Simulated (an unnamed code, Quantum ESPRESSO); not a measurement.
# Rb (Im-3m): electron-phonon coupling

Wanted: the coupling constant λ of Rb (Im-3m) at ambient pressure.

Calculated with Quantum ESPRESSO 7.5; DFT PBE, scalar-relativistic, plane waves, PseudoDojo norm-conserving pseudopotentials.

The database entry behind the starting cell lists a temperature near 78 K, so it need not match the best structure at ambient conditions.

## (1) Set-up

The structure is cubic, space group Im-3m (No. 229). Conventional cell: a = 5.605 Å, b = 5.605 Å, c = 5.605 Å, α = 90.00°, β = 90.00°, γ = 90.00°. Nearest to Rb lie 8 Rb at 4.85 Å.

## (2) A first look

Before anything dear is run, a loose run with smearing shows whether this is a metal and how far the cell is from rest.

The input, probe.in:

```
 &control
    calculation='scf',
    prefix='x',
    outdir='./tmp',
    pseudo_dir='./pseudo',
    tprnfor=.true.,
    tstress=.true.,
    verbosity='high',
 /
 &system
    ibrav=0,
    nat=1,
    ntyp=1,
    ecutwfc=40.0,
    occupations='smearing',
    smearing='gaussian',
    degauss=0.01,
 /
 &electrons
    conv_thr=1.0d-07,
    mixing_beta=0.7,
    electron_maxstep=100,
 /
ATOMIC_SPECIES
 Rb     85.4678  Rb.upf
CELL_PARAMETERS angstrom
    -2.802500000    2.802500000    2.802500000
     2.802500000   -2.802500000    2.802500000
     2.802500000    2.802500000   -2.802500000
ATOMIC_POSITIONS crystal
 Rb     0.000000000   0.000000000   0.000000000
K_POINTS automatic
 4 4 4 0 0 0
```

Run with:

```sh
$ OMP_NUM_THREADS=1 mpirun -n 4 pw.x -nk 4 -in probe.in > probe.out
```

Log:

```text
[banners, grids, parts of the stress and lines that vanish by symmetry left out]
Program PWSCF v.7.5
     Message from routine setup:
     using ibrav=0 with symmetry is DISCOURAGED, use correct ibrav instead
[...]
kinetic-energy cutoff     =      40.0000  Ry
     charge density cutoff     =     160.0000  Ry
     scf convergence threshold =      1.0E-07
[...]
Exchange-correlation= PBE
                           (   1   4   3   4   0   0   0)
[...]
48 Sym. Ops., with inversion, found
[...]
(     0          1          0      )
                  (     0          0          1      )
[...]
(  0.0000000  1.0000000 -0.0000000 )
                  ( -0.0000000 -0.0000000  1.0000000 )
[...]
(     1          0          0      )
                  (    -1         -1         -1      )
[...]
(  1.0000000 -0.0000000  0.0000000 )
                  ( -0.0000000 -1.0000000 -0.0000000 )
[...]
(    -1          0          0      )
                  (     0          0         -1      )
[...]
( -1.0000000 -0.0000000  0.0000000 )
                  (  0.0000000  1.0000000 -0.0000000 )
[...]
number of k points=     8  Gaussian smearing, width (Ry)=  0.0100
[...]
End of self-consistent calculation
[...]
the Fermi energy is     2.1137 ev
!    total energy              =     -54.00272602 Ry
[...]
convergence has been achieved in   4 iterations
[...]
atom    1 type  1   force =     0.00000000    0.00000000    0.00000000
[...]
Total force =     0.000000     Total SCF correction =     0.000000
[...]
total   stress  (Ry/bohr**3)                   (kbar)     P=       -0.58
[...]
XML data file, charge density, pseudopotentials, collected wavefunctions

   JOB DONE.
```

It took 2.2 s on 4 MPI ranks of Arm Neoverse N1, shared host; 8.3 s of CPU time.

Read from the output:

- volume per atom: 88.04 Å³
- pressure: -0.05800 GPa
- gap on the k-mesh: 0 eV

No gap opens on this mesh, so smearing is kept; the start stands at -0.058 GPa.

## (3) Relaxing the cell and atoms

Frequencies change by per cents with a per cent of volume, so the structure is first brought to rest at this level of theory.

The input, relax.in:

```
 &control
    calculation='vc-relax',
    prefix='x',
    outdir='./tmp',
    pseudo_dir='./pseudo',
    tprnfor=.true.,
    tstress=.true.,
    forc_conv_thr=2.0d-05,
    etot_conv_thr=1.0d-07,
    nstep=40,
 /
 &system
    ibrav=0,
    nat=1,
    ntyp=1,
    ecutwfc=40.0,
    occupations='smearing',
    smearing='mv',
    degauss=0.02,
 /
 &electrons
    conv_thr=1.0d-11,
    mixing_beta=0.7,
    electron_maxstep=100,
 /
 &ions
 /
 &cell
    press_conv_thr=0.2,
 /
ATOMIC_SPECIES
 Rb     85.4678  Rb.upf
CELL_PARAMETERS angstrom
    -2.802500000    2.802500000    2.802500000
     2.802500000   -2.802500000    2.802500000
     2.802500000    2.802500000   -2.802500000
ATOMIC_POSITIONS crystal
 Rb     0.000000000   0.000000000   0.000000000
K_POINTS automatic
 10 10 10 0 0 0
```

Run with:

```sh
$ OMP_NUM_THREADS=1 mpirun -n 4 pw.x -nk 4 -in relax.in > relax.out
```

Log:

```text
[banners, grids, parts of the stress and lines that vanish by symmetry left out]
[banner, memory and clock lines left out]
Program PWSCF v.7.5

[...]
kinetic-energy cutoff     =      40.0000  Ry
     charge density cutoff     =     160.0000  Ry
     scf convergence threshold =      1.0E-11
[...]
energy convergence thresh.=      1.0E-07
     force convergence thresh. =      2.0E-05
     press convergence thresh. =      2.0E-01
     Exchange-correlation= PBE
                           (   1   4   3   4   0   0   0)
[...]
48 Sym. Ops., with inversion, found
[...]
number of k points=    47  Marzari-Vanderbilt smearing, width (Ry)=  0.0200
[...]
End of self-consistent calculation
[...]
the Fermi energy is     2.1325 ev
!    total energy              =     -54.00615084 Ry
[...]
convergence has been achieved in   7 iterations
[...]
atom    1 type  1   force =     0.00000000    0.00000000    0.00000000
     Total force =     0.000000     Total SCF correction =     0.000000
[...]
total   stress  (Ry/bohr**3)                   (kbar)     P=       -1.35
[...]
number of bfgs steps    =   0
[...]
CELL_PARAMETERS (angstrom)
[...]
ATOMIC_POSITIONS (crystal)
Rb               0.0000000000        0.0000000000        0.0000000000
[...]
New effective cutoffs (rho, wfc):  159.83   40.01
[...]
End of self-consistent calculation
[...]
the Fermi energy is     2.1355 ev
!    total energy              =     -54.00615452 Ry
[...]
convergence has been achieved in   2 iterations
[...]
atom    1 type  1   force =     0.00000000    0.00000000    0.00000000
     Total force =     0.000000     Total SCF correction =     0.000000
[...]
total   stress  (Ry/bohr**3)                   (kbar)     P=       -1.31
[...]
number of bfgs steps    =   1
[...]
WARNING: bfgs curvature condition failed, Theta= 0.822
[...]
CELL_PARAMETERS (angstrom)
[...]
ATOMIC_POSITIONS (crystal)
Rb               0.0000000000        0.0000000000        0.0000000000
[...]
New effective cutoffs (rho, wfc):  159.94   40.04
[...]
End of self-consistent calculation
[...]
the Fermi energy is     2.1400 ev
!    total energy              =     -54.00615985 Ry
[...]
convergence has been achieved in   4 iterations
[...]
atom    1 type  1   force =     0.00000000    0.00000000    0.00000000
     Total force =     0.000000     Total SCF correction =     0.000000
[...]
total   stress  (Ry/bohr**3)                   (kbar)     P=       -1.26
[...]
number of bfgs steps    =   2
[...]
CELL_PARAMETERS (angstrom)
[...]
ATOMIC_POSITIONS (crystal)
Rb               0.0000000000        0.0000000000        0.0000000000
[...]
New effective cutoffs (rho, wfc):  160.11   40.08
[...]
End of self-consistent calculation
[...]
the Fermi energy is     2.1468 ev
!    total energy              =     -54.00616745 Ry
[...]
convergence has been achieved in   4 iterations
[...]
atom    1 type  1   force =     0.00000000    0.00000000    0.00000000
     Total force =     0.000000     Total SCF correction =     0.000000
[...]
total   stress  (Ry/bohr**3)                   (kbar)     P=       -0.90
[...]
number of bfgs steps    =   5
[...]
the Fermi energy is     2.1956 ev
!    total energy              =     -54.00620771 Ry
[...]
convergence has been achieved in   5 iterations
[...]
atom    1 type  1   force =     0.00000000    0.00000000    0.00000000
     Total force =     0.000000     Total SCF correction =     0.000000
[...]
total   stress  (Ry/bohr**3)                   (kbar)     P=       -0.64
[...]
number of bfgs steps    =   6
[...]
the Fermi energy is     2.2307 ev
!    total energy              =     -54.00622151 Ry
[...]
convergence has been achieved in   5 iterations
[...]
atom    1 type  1   force =     0.00000000    0.00000000    0.00000000
     Total force =     0.000000     Total SCF correction =     0.000000
[...]
total   stress  (Ry/bohr**3)                   (kbar)     P=       -0.25
[...]
number of bfgs steps    =   7
[...]
New effective cutoffs (rho, wfc):  162.67   40.72
[...]
the Fermi energy is     2.2529 ev
!    total energy              =     -54.00622390 Ry
[...]
convergence has been achieved in   5 iterations
[...]
atom    1 type  1   force =     0.00000000    0.00000000    0.00000000
     Total force =     0.000000     Total SCF correction =     0.000000
[...]
total   stress  (Ry/bohr**3)                   (kbar)     P=       -0.00
[...]
number of bfgs steps    =   8
[...]
small trust_radius: resetting bfgs history
[...]
CELL_PARAMETERS (angstrom)
[...]
ATOMIC_POSITIONS (crystal)
Rb               0.0000000000        0.0000000000        0.0000000000
[...]
New effective cutoffs (rho, wfc):  162.67   40.72
[...]
End of self-consistent calculation
[...]
the Fermi energy is     2.2529 ev
!    total energy              =     -54.00622390 Ry
[...]
convergence has been achieved in   1 iterations
[...]
atom    1 type  1   force =     0.00000000    0.00000000    0.00000000
     Total force =     0.000000     Total SCF correction =     0.000000
[...]
total   stress  (Ry/bohr**3)                   (kbar)     P=       -0.00
[...]
bfgs converged in  10 scf cycles and   9 bfgs steps
[...]
End of BFGS Geometry Optimization
     Final enthalpy           =     -54.0062239038 Ry
     File ./tmp/x.bfgs deleted, as requested
[...]
CELL_PARAMETERS (angstrom)
[...]
ATOMIC_POSITIONS (crystal)
Rb               0.0000000000        0.0000000000        0.0000000000
[...]
Final scf calculation at the relaxed structure.
[...]
kinetic-energy cutoff     =      40.0000  Ry
     charge density cutoff     =     160.0000  Ry
     scf convergence threshold =      1.0E-13
[...]
press convergence thresh. =      2.0E-01
     Exchange-correlation= PBE
                           (   1   4   3   4   0   0   0)
[...]
48 Sym. Ops., with inversion, found
[...]
number of k points=    47  Marzari-Vanderbilt smearing, width (Ry)=  0.0200
[...]
c_bands:  1 eigenvalues not converged
     c_bands:  3 eigenvalues not converged
     c_bands:  2 eigenvalues not converged
     c_bands:  3 eigenvalues not converged
[...]
c_bands:  2 eigenvalues not converged
     c_bands:  2 eigenvalues not converged
[...]
End of self-consistent calculation
[...]
the Fermi energy is     2.2530 ev
!    total energy              =     -54.00598922 Ry
[...]
convergence has been achieved in   9 iterations
[...]
atom    1 type  1   force =     0.00000000    0.00000000    0.00000000
     Total force =     0.000000     Total SCF correction =     0.000000
[...]
total   stress  (Ry/bohr**3)                   (kbar)     P=       -0.52
[...]
XML data file, charge density, pseudopotentials, collected wavefunctions
```

It took 55 s on 4 MPI ranks.

Step by step:

```
step  energy less that of the first step (eV)  largest force (eV/Å)  pressure (GPa)  volume (Å³)
   1                                   0.0000                0.0000           -0.14        88.04
   2                                   0.0000                0.0000           -0.13        87.98
   3                                  -0.0001                0.0000           -0.13        87.89
   4                                  -0.0002                0.0000           -0.12        87.76
   5                                  -0.0004                0.0000           -0.11        87.55
   6                                  -0.0006                0.0000           -0.09        87.25
   7                                  -0.0008                0.0000           -0.06        86.79
   8                                  -0.0010                0.0000           -0.03        86.11
   9                                  -0.0010                0.0000            0.00        85.69
  10                                  -0.0010                0.0000            0.00        85.69
  11                                   0.0022                0.0000           -0.05        85.69
```

```csv
"conventional cell, symmetrised",before,after,change
a (Å),5.605,5.555,-0.9 %
b (Å),5.605,5.555,-0.9 %
c (Å),5.605,5.555,-0.9 %
volume (Å³/atom),88.04,85.69,-2.7 %
```

The relaxed structure:

```cif
data_structure
_symmetry_space_group_name_H-M 'P 1'
_symmetry_Int_Tables_number 1
_cell_length_a 4.8105
_cell_length_b 4.8105
_cell_length_c 4.8105
_cell_angle_alpha 109.471
_cell_angle_beta 109.471
_cell_angle_gamma 109.471
_cell_volume 85.69
loop_
_atom_site_label
_atom_site_type_symbol
_atom_site_fract_x
_atom_site_fract_y
_atom_site_fract_z
_atom_site_occupancy
Rb1 Rb 0.00000 0.00000 0.00000 1
```

The last row of the table of steps is pw.x's closing run on a basis chosen anew for the final cell, so its energy can jump.

This step gave:

```yaml
volume_per_atom: 85.69 Å³
pressure: -0.05200 GPa
```

The volume changes by -2.7 % from the cell with which this run began.

## (4) Self-consistent run for the response

The response is built on this ground state, so it is converged far tighter than an energy would need. Smearing stays on, as the first look found no gap above 0.3 eV.

The input, scf.in:

```
 &control
    calculation='scf',
    prefix='x',
    outdir='./tmp',
    pseudo_dir='./pseudo',
    tprnfor=.true.,
    tstress=.true.,
 /
 &system
    ibrav=0,
    nat=1,
    ntyp=1,
    ecutwfc=40.0,
    occupations='smearing',
    smearing='mv',
    degauss=0.02,
 /
 &electrons
    conv_thr=1.0d-12,
    mixing_beta=0.7,
    electron_maxstep=100,
 /
ATOMIC_SPECIES
 Rb     85.4678  Rb.upf
CELL_PARAMETERS angstrom
    -2.777327834    2.777327834    2.777327834
     2.777327834   -2.777327834    2.777327834
     2.777327834    2.777327834   -2.777327834
ATOMIC_POSITIONS crystal
 Rb     0.000000000   0.000000000   0.000000000
K_POINTS automatic
 12 12 12 0 0 0
```

Run with:

```sh
$ OMP_NUM_THREADS=1 mpirun -n 4 pw.x -nk 4 -in scf.in > scf.out
```

Log:

```text
[banners, grids, parts of the stress and lines that vanish by symmetry left out]
[banner, memory and clock lines left out]
Program PWSCF v.7.5

[...]
kinetic-energy cutoff     =      40.0000  Ry
     charge density cutoff     =     160.0000  Ry
     scf convergence threshold =      1.0E-12
[...]
Exchange-correlation= PBE
                           (   1   4   3   4   0   0   0)
[...]
48 Sym. Ops., with inversion, found
[...]
number of k points=    72  Marzari-Vanderbilt smearing, width (Ry)=  0.0200
[...]
End of self-consistent calculation
[...]
the Fermi energy is     2.2497 ev
!    total energy              =     -54.00603566 Ry
[...]
convergence has been achieved in   8 iterations
[...]
atom    1 type  1   force =     0.00000000    0.00000000    0.00000000
     Total force =     0.000000     Total SCF correction =     0.000000
[...]
total   stress  (Ry/bohr**3)                   (kbar)     P=       -0.54
[...]
XML data file, charge density, pseudopotentials, collected wavefunctions
```

Elapsed: 14 s, on 4 MPI ranks; 55 s of CPU time.

Read from the output:

| Quantity | Value |
| --- | --- |
| pressure | -0.05400 GPa |

The cell stands at -0.054 GPa, close enough for phonons.

## (5) Levels on a dense mesh

The coupling is a sum over pairs of states at the Fermi level and needs a much denser mesh than the density does.

scf_fit.in, as its differences from scf.in of step 4:

```diff
@@ -16,5 +16,6 @@
     degauss=0.02,
+    la2F=.true.,
  /
  &electrons
-    conv_thr=1.0d-12,
+    conv_thr=1.0d-10,
     mixing_beta=0.7,
@@ -31,2 +32,2 @@
 K_POINTS automatic
- 12 12 12 0 0 0
+ 24 24 24 0 0 0
```

Run with:

```sh
$ OMP_NUM_THREADS=1 mpirun -n 4 pw.x -nk 4 -in scf_fit.in > scf_fit.out
```

Log:

```text
[banners, grids, parts of the stress and lines that vanish by symmetry left out]
[banner, memory and clock lines left out]
Program PWSCF v.7.5

[...]
kinetic-energy cutoff     =      40.0000  Ry
     charge density cutoff     =     160.0000  Ry
     scf convergence threshold =      1.0E-10
[...]
Exchange-correlation= PBE
                           (   1   4   3   4   0   0   0)
[...]
48 Sym. Ops., with inversion, found
[...]
number of k points=   413  Marzari-Vanderbilt smearing, width (Ry)=  0.0200
[...]
c_bands:  1 eigenvalues not converged
     c_bands:  1 eigenvalues not converged
[...]
c_bands:  2 eigenvalues not converged
[...]
End of self-consistent calculation
[...]
the Fermi energy is     2.2498 ev
!    total energy              =     -54.00606221 Ry
[...]
convergence has been achieved in   6 iterations
[...]
atom    1 type  1   force =     0.00000000    0.00000000    0.00000000
     Total force =     0.000000     Total SCF correction =     0.000000
[...]
total   stress  (Ry/bohr**3)                   (kbar)     P=       -0.56
[...]
XML data file, charge density, pseudopotentials, collected wavefunctions
```

Elapsed: 61 s, on 4 MPI ranks; 4 min of CPU time.

Numbers from this step:

| Quantity | Value |
| --- | --- |
| pressure | -0.05600 GPa |

## (6) Self-consistent run for the response

The run on the dense mesh left its levels for the electron-phonon sums; ph.x needs the ground state on the coarse mesh, so pw.x runs once more in the same folder.

scf.in is that of step 4.

Run with:

```sh
$ OMP_NUM_THREADS=1 mpirun -n 4 pw.x -nk 4 -in scf.in > scf.out
```

Log:

```text
[banners, grids, parts of the stress and lines that vanish by symmetry left out]
[banner, memory and clock lines left out]
Program PWSCF v.7.5

[...]
kinetic-energy cutoff     =      40.0000  Ry
     charge density cutoff     =     160.0000  Ry
     scf convergence threshold =      1.0E-12
[...]
Exchange-correlation= PBE
                           (   1   4   3   4   0   0   0)
[...]
48 Sym. Ops., with inversion, found
[...]
number of k points=    72  Marzari-Vanderbilt smearing, width (Ry)=  0.0200
[...]
End of self-consistent calculation
[...]
the Fermi energy is     2.2497 ev
!    total energy              =     -54.00603566 Ry
[...]
convergence has been achieved in   8 iterations
[...]
atom    1 type  1   force =     0.00000000    0.00000000    0.00000000
     Total force =     0.000000     Total SCF correction =     0.000000
[...]
total   stress  (Ry/bohr**3)                   (kbar)     P=       -0.54
[...]
XML data file, charge density, pseudopotentials, collected wavefunctions
```

Wall time 14 s (4 MPI ranks).

Numbers from this step:

```
pressure : -0.05400 GPa
```

(Part 1 of 4 ends here.)

[Host names and launcher messages were left out of these logs when they were recorded.]

[Logs are printed without paths, hosts, clocks, repeated set-up lines and the standing remarks that a program may print on its own settings, such as how far it seeks lower states.]

[Hosts, paths, dates, database ids (printed as entryN), source tags and the programs' standing remarks are cut or masked in the printed files.]
